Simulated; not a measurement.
# Magnetic state of Eu2BBrN2 from several starts, part 2 of 2

Wanted: the moments of Eu2BBrN2 and the energy of each order that was tried.

Plane-wave spin-polarised DFT; first run at PBEsol with U = 6 eV on Eu f; each input names its own settings.

So far. Step 2 (Order 1, typed as ferro ++): The run ends ferromagnetic, with moments up to 6.73 μB.

## Step 4: Start 3: antiferro q=(1/2,1/2,1/2) +−−+

Level of this step: PBEsol with U = 6 eV on Eu f; plane-wave spin-polarised DFT, collinear, default PAW files, self-consistent single point.

The density is converged from the given moments; the state reached depends on that start.

This order needs a doubled cell of 12 atoms.

The input, input.yaml:

```yaml
crystal:
  lattice:
    - [4.0595442392, 2.3437789592, 17.8307641674]
    - [0.0, 2.3437789592, 17.8307641674]
    - [2.0297721196, -1.1718894796, 17.8307641674]
  atoms:
    - { symbol: Eu, position: [0.8759155, 0.248169, 0.248169], spin: 7.0 }
    - { symbol: Eu, position: [0.3759155, 0.248169, 0.248169], spin: -7.0 }
    - { symbol: Eu, position: [0.6240845, 0.751831, 0.751831], spin: -7.0 }
    - { symbol: Eu, position: [0.1240845, 0.751831, 0.751831], spin: 7.0 }
    - { symbol: B, position: [0.75, 0.5, 0.5] }
    - { symbol: B, position: [0.25, 0.5, 0.5] }
    - { symbol: Br, position: [0.0, 0.0, 0.0] }
    - { symbol: Br, position: [0.5, 0.0, 0.0] }
    - { symbol: "N", position: [0.77532, 0.44936, 0.44936] }
    - { symbol: "N", position: [0.27532, 0.44936, 0.44936] }
    - { symbol: "N", position: [0.72468, 0.55064, 0.55064] }
    - { symbol: "N", position: [0.22468, 0.55064, 0.55064] }
magnetization:
  spin_polarized: true
kpoints:
  mp_grid: { grid: [5, 10, 10] }
hamiltonian:
  xc: pbesol
  hubbard:
    sites: [{ species: Eu, l: f, u_eff: 6.0 }]
    projectors: ortho-atomic
scf:
  occupations: { method: fermi_dirac, width: 0.05 }
checkpoint:
  write: ground.run
  compress: false
  write_wavefunctions: false
  write_every: 100000
```

Launch:

```sh
dft run input.yaml --threads 4 --pin off --max-ram 8192MiB --backend cpu --events-out ev --progress --plain --runs-dir out
```

Numbers of over 12 decimals in the logs are rounded to 6 here.

The log of the run:

```text
[...]
Crystal: 12 atoms, lattice volume = 254.481 Å³
Basis set: ecut = 420 eV, 4967 PW (Γ), FFT grids on a1−a3, a2−a3, a3
Bands: 86, of which v1, the nominal top of the filled ones, is band 54 counted from 1 (53 counted from 0)
Symmetry: 12 space group operations
[...]
k-points: 58 of 500
[...]
k-point 1 ↑: bands = [... 50 lower, 7.2227, 7.2938, 7.3446, 7.3502, 9.4134, 9.9062, 10.6381, 11.1411, ... 28 higher]
  k-point 2 ↑: bands = [... 50 lower, 7.2074, 7.2804, 7.3498, 7.3898, 10.0564, 10.1727, 10.7896, 10.8927, ... 28 higher]
  k-point 57 ↓: bands = [... 50 lower, 7.2176, 7.2958, 7.3155, 7.3761, 10.3748, 10.7154, 10.9230, 10.9643, ... 28 higher]
Occupation matrices written to <dir>
[key lines of the parts left out:]
SCF converged after 16 iterations (10 of them in the search for the orbital order of the open f shells)
Magnetization: -0.0000 μB (54.0000 up, 54.0000 down)
Free energy (F): -41965.599432 eV
Fermi energy:    8.419663 eV
```

The job ended after 1.7 min (4 threads of AMD EPYC 7R13 (Zen 3), shared host; peak memory 2.5 GiB).

Site moment by atom:

```csv
atom,site moment (μB)
Eu1,6.73
Eu2,-6.73
Eu3,-6.73
Eu4,6.73
B5,0.00
B6,0.00
Br7,0.01
Br8,-0.01
N9,-0.03
N10,0.03
N11,0.03
N12,-0.03
```

The run ends antiferromagnetic, with moments up to 6.73 μB.

## Step 5: Order 4, typed as antiferro q=(1/2,1/2,1/2) +−+−

This order needs a doubled cell of 12 atoms.

Edit input.yaml of step 4 so:

```diff
@@ -8,4 +8,4 @@
     - { symbol: Eu, position: [0.3759155, 0.248169, 0.248169], spin: -7.0 }
-    - { symbol: Eu, position: [0.6240845, 0.751831, 0.751831], spin: -7.0 }
-    - { symbol: Eu, position: [0.1240845, 0.751831, 0.751831], spin: 7.0 }
+    - { symbol: Eu, position: [0.6240845, 0.751831, 0.751831], spin: 7.0 }
+    - { symbol: Eu, position: [0.1240845, 0.751831, 0.751831], spin: -7.0 }
     - { symbol: B, position: [0.75, 0.5, 0.5] }
```

The log of the run:

```text
[...]
Crystal: 12 atoms, lattice volume = 254.481 Å³
Basis set: ecut = 420 eV, 4967 PW (Γ), FFT grids on a1−a3, a2−a3, a3
Bands: 86, of which v1, the nominal top of the filled ones, is band 54 counted from 1 (53 counted from 0)
Symmetry: 12 space group operations
[...]
k-points: 58 of 500
[...]
k-point 0 ↑: bands = [... 50 lower, 7.1915, 7.1915, 7.3158, 7.3158, 9.0809, 9.8463, 10.3831, 10.9982, ... 28 higher]
  k-point 1 ↑: bands = [... 50 lower, 7.2008, 7.2024, 7.3110, 7.3427, 9.3967, 9.9394, 10.6411, 11.0712, ... 28 higher]
  k-point 2 ↑: bands = [... 50 lower, 7.2046, 7.2338, 7.3385, 7.3940, 9.9914, 10.2512, 10.7251, 11.0312, ... 28 higher]
  k-point 57 ↓: bands = [... 50 lower, 7.1726, 7.1821, 7.3476, 7.4626, 10.4598, 10.5381, 11.0387, 11.0745, ... 28 higher]
Occupation matrices written to <dir>
[key lines of the parts left out:]
SCF converged after 15 iterations (9 of them in the search for the orbital order of the open f shells)
Magnetization: -0.0000 μB (54.0000 up, 54.0000 down)
Free energy (F): -41965.599121 eV
Fermi energy:    8.422424 eV
```

The job ended after 93 s (4 threads; peak memory 2.5 GiB).

The run ends antiferromagnetic, with moments up to 6.73 μB.

## Step 6: Order 5, typed as antiferro +−

input.yaml, the sections that differ from step 5:

```yaml
crystal:
  lattice:
    - [2.0297721196, 1.1718894796, 8.9153820837]
    - [-2.0297721196, 1.1718894796, 8.9153820837]
    - [0.0, -2.3437789592, 8.9153820837]
  atoms:
    - { symbol: Eu, position: [0.248169, 0.248169, 0.248169], spin: 7.0 }
    - { symbol: Eu, position: [0.751831, 0.751831, 0.751831], spin: -7.0 }
    - { symbol: B, position: [0.5, 0.5, 0.5] }
    - { symbol: Br, position: [0.0, 0.0, 0.0] }
    - { symbol: "N", position: [0.44936, 0.44936, 0.44936] }
    - { symbol: "N", position: [0.55064, 0.55064, 0.55064] }
kpoints:
  mp_grid: { grid: [10, 10, 10] }
# magnetization, hamiltonian, scf, checkpoint: as in step 5
```

The log of the run:

```text
[...]
Crystal: 6 atoms, lattice volume = 127.240 Å³
Basis set: ecut = 420 eV, 2501 PW (Γ), FFT grids on a1−a3, a2−a3, a3
Bands: 45, of which v1, the nominal top of the filled ones, is band 27 counted from 1 (26 counted from 0)
Symmetry: 6 space group operations
[...]
k-points: 116 of 1000 (time reversal used)
[...]
k-point 1 ↑: bands = [... 23 lower, 7.1191, 7.1654, 7.2539, 7.2601, 9.4197, 11.0861, 11.6386, 11.9344, ... 14 higher]
  k-point 2 ↑: bands = [... 23 lower, 7.0884, 7.1430, 7.2982, 7.3010, 10.0656, 10.8595, 11.3244, 12.0627, ... 14 higher]
  k-point 115 ↓: bands = [... 23 lower, 7.1411, 7.1777, 7.2834, 7.2834, 9.8147, 10.3979, 11.5971, 11.7491, ... 14 higher]
Occupation matrices written to <dir>
[key lines of the parts left out:]
SCF converged after 17 iterations (11 of them in the search for the orbital order of the open f shells)
Magnetization: 0.0000 μB (27.0000 up, 27.0000 down)
Free energy (F): -20982.799910 eV
Fermi energy:    8.418122 eV
```

Wall time 62 s (4 threads); peak memory 1.5 GiB; 4 min of CPU time.

The run ends antiferromagnetic, with moments up to 6.73 μB, 0.0809 meV an atom below the first run in free energy.

## Step 7: Order 6, typed as antiferro q=(0,1/2,1/2) +−+−

This order needs a doubled cell of 12 atoms.

input.yaml, the sections that differ from step 6:

```yaml
crystal:
  lattice:
    - [2.0297721196, 1.1718894796, 8.9153820837]
    - [-4.0595442392, 2.3437789592, 17.8307641674]
    - [-2.0297721196, -1.1718894796, 17.8307641674]
  atoms:
    - { symbol: Eu, position: [0.248169, 0.0, 0.248169], spin: 7.0 }
    - { symbol: Eu, position: [0.248169, 0.5, 0.248169], spin: -7.0 }
    - { symbol: Eu, position: [0.751831, 0.0, 0.751831], spin: 7.0 }
    - { symbol: Eu, position: [0.751831, 0.5, 0.751831], spin: -7.0 }
    - { symbol: B, position: [0.5, 0.0, 0.5] }
    - { symbol: B, position: [0.5, 0.5, 0.5] }
    - { symbol: Br, position: [0.0, 0.0, 0.0] }
    - { symbol: Br, position: [0.0, 0.5, 0.0] }
    - { symbol: "N", position: [0.44936, 0.0, 0.44936] }
    - { symbol: "N", position: [0.44936, 0.5, 0.44936] }
    - { symbol: "N", position: [0.55064, 0.0, 0.55064] }
    - { symbol: "N", position: [0.55064, 0.5, 0.55064] }
kpoints:
  mp_grid: { grid: [10, 5, 10] }
# magnetization, hamiltonian, scf, checkpoint: as in step 6
```

The log of the run:

```text
basis.fft_grid_basis auto: the FFT boxes are laid along the combinations [[1, 0, 0], [0, 1, -1], [-2, 0, 1]] of the cell's own vectors, 9.218, 4.060 and 7.031 Å long. The dense box has 64×30×48 points. Along the cell's own vectors, as sized, it would have 64×125×125, 10.85 times as many. basis.fft_grid_basis: typed keeps the cell's own vectors: state it where this run's energies or levels are differenced outside the engine with another run's, or held beside a run that keeps those vectors.
Engine: dft, x86_64-unknown-linux-gnu
Pseudopotentials: kind: paw
[...]
SCF iter   4: F=—  HF=-41965.587203 eV  |F-HF|=—  |Δ(HF+E_count)|=   5.16e-5  Δρ=2.34e-5 (↑2.34e-5 ↓1.85e-5)  dr2=1.02e-5  dr2_m=1.21e-7  M=-0.000 μB ∫|m|=28.288 μB  β_m=0.60  ethr=1.28e-7  ⟨swp⟩=2.3  Hψ=43832  notcnv=0  defer=68
SCF iter   5: F=—  HF=-41965.587198 eV  |F-HF|=—  |Δ(HF+E_count)|=   4.58e-6  Δρ=8.52e-6 (↑7.02e-6 ↓8.52e-6)  dr2=3.73e-7  dr2_m=5.45e-8  M=-0.000 μB ∫|m|=28.288 μB  β_m=0.80  ethr=9.45e-9  ⟨swp⟩=2.0  Hψ=43286  notcnv=0  defer=75
SCF iter   6: F=—  HF=-41965.587198 eV  |F-HF|=—  |Δ(HF+E_count)|=   2.24e-7  Δρ=6.28e-6 (↑5.02e-6 ↓6.28e-6)  dr2=2.94e-7  dr2_m=6.04e-9  M=-0.000 μB ∫|m|=28.288 μB  β_m=0.72  ethr=3.46e-10  ⟨swp⟩=2.0  Hψ=44263  notcnv=0  defer=75
```

The job ended after 5 min (4 threads; peak memory 5.1 GiB).

The run was cut off at its time limit.

## Step 8: The states side by side

Lowest of the starts tried; no proof of the ground state. Ranking, by row:

```csv
typed order,final state,order kept,energy over the lowest (meV an atom),energy (meV a magnetic atom),largest moment (μB),net moment (μB a cell),atoms
antiferro +-,antiferromagnetic,yes,0,0,6.731,0,6
"antiferro q=(1/2,1/2,1/2) +--+",antiferromagnetic,yes,0.032,0.097,6.731,0,12
"antiferro q=(1/2,1/2,1/2) +-+-",antiferromagnetic,yes,0.058,0.175,6.731,0,12
ferro ++,ferromagnetic,yes,0.081,0.243,6.73,14,6
```

## Step 9: Outcome

```yaml
lowest_state_found: antiferromagnetic (typed antiferro +−)
largest_site_moment_in_that_state: 6.73 μB
net_moment_a_cell_in_that_state: 0 μB
next_state: antiferromagnetic, 0.0972 meV a magnetic atom higher
```

What this shows: Of the runs that finished, the antiferromagnetic state from the start «antiferro +−» lies lowest, with moments up to 6.73 μB, 0.097 meV a magnetic atom below the next, another antiferromagnetic state. The two lowest states lie so close that the mesh, the functional or spin–orbit coupling could swap them. The moments on Eu change by no more than 1 % between the orders, so they keep their size. Not in the ranking, since the run did not finish: «antiferro q=(0,0,1/2) +−+−» and «antiferro q=(0,1/2,1/2) +−+−».

What this leaves open: Only 4 distinct collinear end states were compared; further patterns, canted and longer-period orders are not in the ranking. The cell is a computed entry of a database, at its computed volume; whether it is the phase that this substance takes at low temperature was not checked, so the results belong to this structure alone. The 4f shell is half filled, so it carries no orbital moment to first order.

[Logs and program files are shortened in this print: banners, set-up blocks, solver, clock and traceback lines can be left out without a mark of their own.]

[Logs are printed without paths, hosts, clocks, repeated set-up lines and the standing remarks that a program may print on its own settings, such as how far it seeks lower states.]

[Hosts, paths, dates, database ids (printed as entryN), source tags and the programs' standing remarks are cut or masked in the printed files.]

[Where a cell is said to come from a database of computed structures, the database is the Materials Project.]
